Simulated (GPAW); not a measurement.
Records of electronic-structure calculations.

```cif
data_mg3znge4p8
_symmetry_space_group_name_H-M 'P 1'
_symmetry_Int_Tables_number 1
_cell_length_a 6.6935
_cell_length_b 6.6935
_cell_length_c 8.1449
_cell_angle_alpha 90.000
_cell_angle_beta 90.000
_cell_angle_gamma 74.951
_cell_volume 352.39
loop_
_atom_site_label
_atom_site_type_symbol
_atom_site_fract_x
_atom_site_fract_y
_atom_site_fract_z
_atom_site_occupancy
Ge1 Ge 0.50012 0.00012 0.25000 1
Ge2 Ge 0.99994 0.49994 0.75000 1
Ge3 Ge 0.99983 0.00019 0.00245 1
Ge4 Ge 0.50019 0.49983 0.49755 1
P5 P 0.63818 0.11142 0.01307 1
P6 P 0.13491 0.60862 0.50473 1
P7 P 0.61142 0.13818 0.48693 1
P8 P 0.10862 0.63491 0.99527 1
P9 P 0.13456 0.12402 0.23724 1
P10 P 0.63683 0.61155 0.73628 1
P11 P 0.62402 0.63456 0.26276 1
P12 P 0.11155 0.13683 0.76372 1
Zn13 Zn 0.99952 0.49952 0.25000 1
Mg14 Mg 0.50027 0.00027 0.75000 1
Mg15 Mg 0.50041 0.49961 0.00110 1
Mg16 Mg 0.99961 0.00041 0.49890 1
_calc_subject 'Zn K ELNES/XANES of Zn on a Mg site in MgGeP2 from DFT'
_calc_method 'X-ray absorption from dipole matrix elements to empty bands, plane-wave PAW PBE (and 2 further levels or steps)'
_calc_program 'GPAW 26.7.0'
_calc_settings_of_one_run 'absorber element Zn, edge K, core hole XCH, cutoff 400 eV, 2×2×2 k-mesh, smearing width 0.04 eV, charge keyword -1 e, hole distance 6.693 Å, k mesh spectrum 3×3×3, empty bands 165, core width tabulated 1.67 eV'
_calc_cost '7 runs, 13 min in all on 4 MPI ranks of Arm Neoverse V1, shared host (the runs of this entry)'
_calc_notes 'The script folds with a Gaussian, whereas the core hole’s own line is a Lorentzian, so the onset is too steep and the first peak too high. The mesh is coarse (0.32 Å⁻¹ between points), so small maxima may be mesh ripples.'
_calc_absorber_and_edge 'Zn K, atom 13 of the ground-state input (counted from 1)'
_calc_surroundings '4 P at 2.44 Å (tetrahedral; the defect atom itself)'
_calc_highest_intensity_below_24_ev '5.2 eV above the zero, height 1.49'
_calc_photon_energy_of_the_zero_with_the_added_terms '9660.5 eV (raw 9691.5 eV; uncertain by a few eV)'
```

[Logs are printed without paths, hosts, clocks, repeated set-up lines and the standing remarks that a program may print on its own settings, such as how far it seeks lower states.]

[Hosts, paths, dates, database ids (printed as entryN), source tags and the programs' standing remarks are cut or masked in the printed files.]

[Lists of maxima count a maximum above −3 eV only where it reaches 4 % of the highest in the window and stands out from its surroundings by 2 % of it (1.5 % where it reaches 55 %); shoulders and weaker maxima are passed over, and of the rest the first, up to two pre-edge ones and the few strongest are named.]
